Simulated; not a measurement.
# Cl_C (−1) in a 54-atom cell of SiC (F-43m), part 2 of 2

How does the lattice of SiC (F-43m) respond to Cl_C at charge −1, and which states lie at the filling edge? The model is a cell of 54 host atoms with 1 C taken out and 1 Cl put in.

Plane-wave PAW DFT, r2SCAN; relaxation and single points of a defect supercell at fixed charge in a uniform background.

So far. Step 2 (Relaxing the atoms, r2SCAN): Among the atoms that came to bonding distance: Si33–Si3 2.51 Å (from 3.08); Si33–Si19 2.51 Å (from 3.08); Si33–Si21 2.57 Å (from 3.08).

## 3. Single point on the relaxed structure

Level of this step: plane-wave PAW DFT, r2SCAN; single point of a charged defect supercell on the structure relaxed with r2SCAN; PAW set soft_1.

This run also reports how far each state near the gap is spread.

Contents of qm1.point/input.yaml:

```yaml
crystal:
  checkpoint: "../qm1.relax.run"
  host: checkpoint
total_charge: -1
basis:
  ecutwfc: 500
  xc_grid: 2
hamiltonian:
  xc: r2scan
  pseudopotentials: { kind: paw, paw: { folder: soft_1 } }
kpoints:
  mp_grid: { grid: [2, 2, 2], shift: [0.5, 0.5, 0.5] }
scf:
  occupations: { method: fixed }
  max_iter: 100
output:
  forces: true
  eigenvalues: true
  charged_corrections:
    epsilon: 7.06
    static_epsilon: 10.43
    defect_position: [0.416667, 0.416667, 0.416667]
  eigenstates: { localisation: true }
  populations: true
  band_densities: [{ bands: [v1, v1] }, { bands: [c1, c1] }]
  write_density: true
  write_potential: true
  volumetric_format: npy
checkpoint:
  read: "../qm1.relax.run"
  write: "../qm1.point.run"
  compress: false
  write_wavefunctions: false
  write_every: 100000
```

Started as:

```
$ dft run input.yaml --threads 4 --pin off --max-ram 7536MiB --backend cpu --events-out ev --progress --plain --runs-dir out
```

Numbers of over 12 decimals in the logs are rounded to 6 here.

Output:

```text
[...]
Warning: at least one further symmetry operation maps every atom of the structure, as the run holds it, onto an atom to within 3.07e-5 (fractional), and is not used: no operation is sought that the atoms, as the run holds them, miss by more than 2.00e-5, [...]
crystal.checkpoint: the structure is that of <dir>, a `relax` run, at its step 10: its result, under r2scan at a charge of -1 e; 54 atoms read, 0 with a starting moment; crystal.structure_sha256 for this input is
[...]
Crystal: 54 atoms, lattice volume = 558.142 Å³
Basis set: ecut = 500 eV, 14163 PW (Γ), exchange–correlation on 144×144×144 points (8 copies of the dense FFT grid, shifted against one another)
Bands: 164, of which v1, the nominal top of the filled ones, is band 110 counted from 1 (109 counted from 0)
Symmetry: 1 space group operations
[...]
k-points: 4 of 8 (time reversal used)
[...]
SCF iter   1: F=—  HF=-24879.910853 eV  |F-HF|=—  |Δ(HF+E_count)|=         —  Δρ=2.19e-6  dr2=2.31e-8  dr2_τ=5.44e-10  ethr=3.32e-11  ⟨swp⟩=3.0  Hψ=1532  notcnv=0
[...]
SCF iter   2: F=-24879.910853 eV  HF=-24879.910853 eV  |F-HF|=3.86e-9  |Δ(HF+E_count)|=   6.61e-9  Δρ=1.38e-6  dr2=9.42e-9  dr2_τ=1.76e-10  ethr=1.05e-11  ⟨swp⟩=8.0  Hψ=3345  notcnv=0
SCF 1 converged in 2 iterations: F = -24879.910853 eV  dr2 = 9.42e-9
[...]
SCF converged after 2 iterations
Free energy (F): -24879.910853 eV
[...]
Internal energy: -24879.910853 eV  (E = F + TS)
E sigma→0 (E₀):  -24879.910853 eV
Fermi energy:    11.819350 eV
[...]
--- Forces (eV/Å), atoms counted from 1 ---
  atom   1  Si    -0.00127980    -0.00122699    -0.00060497
  atom   2  C     -0.00122548     0.00059720    -0.00096639
  [... 9 atoms left out ...]
  atom  12  C     -0.00223319     0.00313282     0.00220710
  [... 3 atoms left out ...]
  atom  16  C     -0.00285626     0.00239331    -0.00121850
  [... 7 atoms left out ...]
  atom  24  C      0.00018216    -0.00310666     0.00290064
  [... 2 atoms left out ...]
  atom  27  Si     0.00662578     0.00096687     0.00408476
  atom  28  Cl     0.00014144    -0.00035612     0.00082499
  atom  29  Si     0.00247748    -0.00064104     0.00204598
  atom  30  C     -0.00449288    -0.00464672     0.00029599
  [... 2 atoms left out ...]
  atom  33  Si     0.00003631     0.00051421    -0.00094983
  [... 10 atoms left out ...]
  atom  44  C      0.00054195     0.00090075    -0.00104177
  atom  45  Si     0.00295257     0.00228761     0.00202788
  [... 9 atoms left out ...]
  max |Σ_I F_I| component: 8.99e-4 eV/Å
--- Charged-cell corrections in eV (Makov–Payne, q = -1.000 e, ε = 7.060 of the electrons, 10.430 with the ions) ---
[...]
E_corr1          = +0.357746  (monopole, q²α_M/2εL)
  F Makov-Payne    = n/a  (the rows are of the electrons' constant alone; dft place-levels tells what screens the charge)
[...]
--- Band table (eV) ---
[...]
[... further k-points left out ...]
--- Löwdin populations: 54 sites ---
  site symbol       q [e]
     0     Si      2.9659
     1      C      4.9911
  [... 9 atoms left out ...]
    11      C      4.9873
  [... 3 atoms left out ...]
    15      C      4.9971
  [... 7 atoms left out ...]
    23      C      4.9995
  [... 2 atoms left out ...]
    26     Si      3.2332
    27     Cl      6.9645
    28     Si      2.9568
    29      C      4.9997
  [... 2 atoms left out ...]
    32     Si      3.2101
  [... 10 atoms left out ...]
    43      C      4.9873
    44     Si      2.9568
  [... 9 atoms left out ...]
  spilling = 0.012071 (of n_electrons = 220.000000)
--- Band densities, each state counted as filled ---
  window                                       electrons  max residual (eV)  cut levels
  bands: [v1, v1]                               2.000000             2.6e-9           0
  bands: [c1, c1]                               2.000000             3.4e-5           0
```

The job ended after 9.4 s (4 threads of Intel Xeon 6975P-C (Granite Rapids), shared host; peak memory 2.5 GiB).

States next to the filling edge at the first k-point, on the run's own zero (eigenstates.tsv). The participation number counts the atoms that a state is spread over, of 54; bands count from 0.

| spin | band | energy (eV) | occupation | participation | largest share on | share |
| --- | --- | --- | --- | --- | --- | --- |
| both | 104 | 8.891 | 2.00 | 31.8 | C24 | 0.06 |
| both | 105 | 8.923 | 2.00 | 30.6 | C34 | 0.08 |
| both | 106 | 9.314 | 2.00 | 35.5 | C34 | 0.05 |
| both | 107 | 9.328 | 2.00 | 36.6 | C34 | 0.04 |
| both | 108 | 10.971 | 2.00 | 24.2 | Si27 | 0.11 |
| both | 109 | 11.462 | 2.00 | 22.1 | Si33 | 0.12 |
| both | 110 | 12.291 | 0.00 | 42.5 | Si7 | 0.05 |
| both | 111 | 12.311 | 0.00 | 29.4 | Si45 | 0.09 |
| both | 112 | 12.850 | 0.00 | 44.2 | Si7 | 0.04 |
| both | 113 | 13.030 | 0.00 | 41.8 | Cl28 | 0.05 |
| both | 114 | 13.075 | 0.00 | 46.6 | Si1 | 0.04 |

Under r2SCAN at the first k-point of a 2×2×2 shifted mesh, the highest filled state is spread over 22 of 54 atoms, and the lowest empty one, 0.83 eV above it, is spread over 43 of 54 atoms.

Löwdin populations of the atoms near the centre, and their excess over far atoms of the same element, which can also hold differences between inequivalent host sites (the log counts sites from 0):

```csv
atom,distance from the centre (Å),electrons,excess
Cl28,0.01,6.964,-
Si29,2.19,2.957,-0.014
Si45,2.20,2.957,-0.014
Si33,2.55,3.210,0.239
Si27,2.57,3.233,0.262
C12,3.08,4.987,-0.003
C44,3.09,4.987,-0.003
C24,3.10,5.000,0.009
```

Smooth density of the highest filled band in the ac plane at fractional y = 0.417, through the centre, with atoms of C and Cl within 0.45 Å of it.

Ten steps, logarithmic in the rise over the least value, from '0' (0.01 × 1e-2 Å⁻³) to '9' (4.00 × 1e-2 Å⁻³), each cell a mean:
```
66522455677644666421222235
45420233445531345420111113
23321112332111122210011112
34321113566310011221001112
45532112578641001233100012
45432100256642001233210002
23332222223542100112331011
32232233333543211111321233
54222234444443332211111356
76421223344333333210011256
77531122334433333210000136
77641012345643333321100124
58740012456765333444430234
78863332355776434455763256
89986554345565444434775257
88876666534554344422575347
65433456653343334431244346
64245435664212223331012245
64246753565311122221011135
66535664465300112222111013
47853553577433221233322111
56885222599776542234543344
77777534689887764224553356
77645666788757776423443356
```
Columns run along a (9.2 Å), rows up along c (9.2 Å). Atoms in or near the plane, at fractional coordinates: C at (0.08, 0.08), C at (0.08, 0.42), C at (0.08, 0.75), C at (0.42, 0.08), Cl at (0.42, 0.42), C at (0.42, 0.75), C at (0.75, 0.08), C at (0.75, 0.42), C at (0.75, 0.75).

Smooth density of the lowest empty band in the ac plane at fractional y = 0.417, through the centre, with atoms of C and Cl within 0.45 Å of it.

Ten steps, logarithmic in the rise over the least value, from '0' (0.05 × 1e-2 Å⁻³) to '9' (1.96 × 1e-2 Å⁻³), each cell a mean:
```
64332368875555456776457888
75444226776432234565335788
86345532576521111233334578
88745653466520002343223357
89974565466531102566422334
68996444467665442467642345
78877554467777765246752466
77755677776656787634653367
77532688877533578863232257
66543678876531157875201145
55544577765432015776300134
65444567766764212576400135
77533456787986433567522235
78754445687997455677655545
68875565567776567777766766
66765677656887678766656777
75444567765677788863443578
86433356775466788863554257
77544434665445667764565425
67633443465434544566455532
47763343566434442368854542
36886543578654455678985343
35677776478875566788998643
33445678657876567777788876
```
Columns run along a (9.2 Å), rows up along c (9.2 Å). Atoms in or near the plane, at fractional coordinates: C at (0.08, 0.08), C at (0.08, 0.42), C at (0.08, 0.75), C at (0.42, 0.08), Cl at (0.42, 0.42), C at (0.42, 0.75), C at (0.75, 0.08), C at (0.75, 0.42), C at (0.75, 0.75).

Electrostatic potential energy in the ac plane at fractional y = 0.417, through the centre, with atoms of C and Cl within 0.45 Å of it. With pseudopotentials it is smooth inside the atoms' cores, unlike the true potential.

Values in eV, 13 rows by 16 columns, each cell a mean:
```
-13   6  10   8  -7 -13   3  10   9  -3 -18  -5   8  10   3 -17
  0   6  11  12   9   4   5  11  13  11   4   2   9  12  11   6
-16 -25   2   9   8  -4 -29  -7  11  11   5 -25 -17   9  11   9
 -6 -35 -19   2  -7  -2 -25 -30   2   0   0 -16 -36  -6   2  -2
-10   4   5   7  -6  -7   5   5   7  -7 -19  -3   4   7   0 -20
 -4   7  12  12   8   3   6  11  12   8  -2  -1   9  12  10   1
-12 -10  10  13   9 -13 -21  -4  11  12   7 -12  -3  11  12   9
-15 -42 -12  11  10 -10 -32 -30  -2   8   6 -25 -40  -4   8   6
 -5  -4  -1   5   5   7  -7 -19  -4   2  -7  -3  -8   0   2 -14
-11   4  10   4  -3   4  10  10  10   7  -4  -8   5  11   8  -6
  0   4  11  10   7   4   4  11  13  12   7  -2   5  11  12   9
-20 -36  -4   8   7  -2 -35 -19   8   9   5 -31 -31   3   9   8
 -4 -23 -13   2 -11  -4 -14 -26  -1  -6  -7  -7 -25  -5  -2 -10
```
Columns run along a (9.2 Å; values clipped at the 3rd and 97th percentile), rows up along c (9.2 Å). Atoms in or near the plane, at fractional coordinates: C at (0.08, 0.08), C at (0.08, 0.42), C at (0.08, 0.75), C at (0.42, 0.08), Cl at (0.42, 0.42), C at (0.42, 0.75), C at (0.75, 0.08), C at (0.75, 0.42), C at (0.75, 0.75).

From the caveats of place-levels on the r2SCAN run of this state at a 2×2×2 shifted mesh, each cut to its opening words:

- charge −1: it parts from the run at its places by a charge that spreads by about 2.2 Å along one vector (1.3 Å or more is wide), by its potential at epsilon 7.06, taken [...]
- charge −1: a band-filling correction moves a carrier to the host's band edge, which changes its energy by -0.694 eV

## 4. What came out

```yaml
charge: −1
total_moment: none, the run has no spin polarisation
energy_gained_in_the_first_finished_relaxation_of_this_state_as_set_up: 8.66 eV, from the randomly displaced start
largest_displacement_from_the_ideal_sites: 0.68 Å
neighbours_of_cl28: Si 2.20, Si 2.20, Si 2.54, Si 2.57, C 3.08, C 3.08, C 3.10, C 3.10, C 3.11, C 3.11, C 3.11, C 3.11, C 3.11, C 3.11 Å
move_of_cl28_off_its_site: 0.01 Å
highest_filled_state_at_the_first_k_point: spread over 22 of 54 atoms
lowest_empty_state_at_the_first_k_point: 0.83 eV above it, spread over 43 of 54 atoms
```

In words: At charge −1 the cell relaxes by 8.66 eV from its start (a figure that depends in part on that start) in its first finished relaxation; after the last one (r2SCAN) atoms stand up to 0.68 Å from the ideal sites; at the first k-point the highest filled state is spread over 22 of 54 atoms and the lowest empty one lies 0.83 eV above it. place-levels (r2SCAN) holds charge −1 at 0 μB (lowest) and 2 μB (0.15 eV over the lowest), and puts (0/−1) at 1.97 eV (with band filling) (no change of the lowest state) above the valence top, with a gap of 1.71 eV. The energy fell by 8.660 eV from the randomly displaced start; against the sites as typed, Si27 ends farthest off, by 0.68 Å, once the mean shift is taken out. Against a neutral run at the same places, place-levels reads the difference in charge as wide (2.25 Å where it is widest against the cell, wide from 1.31 Å); the carrier so read can be that of either run. Under r2SCAN at a 2×2×2 shifted mesh, the place-levels run that reads this state adds a band-filling term of -0.69 eV, which it does where it finds carriers beyond a band edge of the host. Keep in mind: r2SCAN makes the gap too small and tends to spread out bound carriers.

[Logs are printed without paths, hosts, clocks, repeated set-up lines and the standing remarks that a program may print on its own settings, such as how far it seeks lower states.]

[Hosts, paths, dates, database ids (printed as entryN), source tags and the programs' standing remarks are cut or masked in the printed files.]

[A defect's name tells the site on which it was built; relaxed atoms can leave that site.]

[For some hosts the program warned that the k-mesh of the response run may be too coarse for force constants and the static dielectric constant; such warnings are not shown here.]
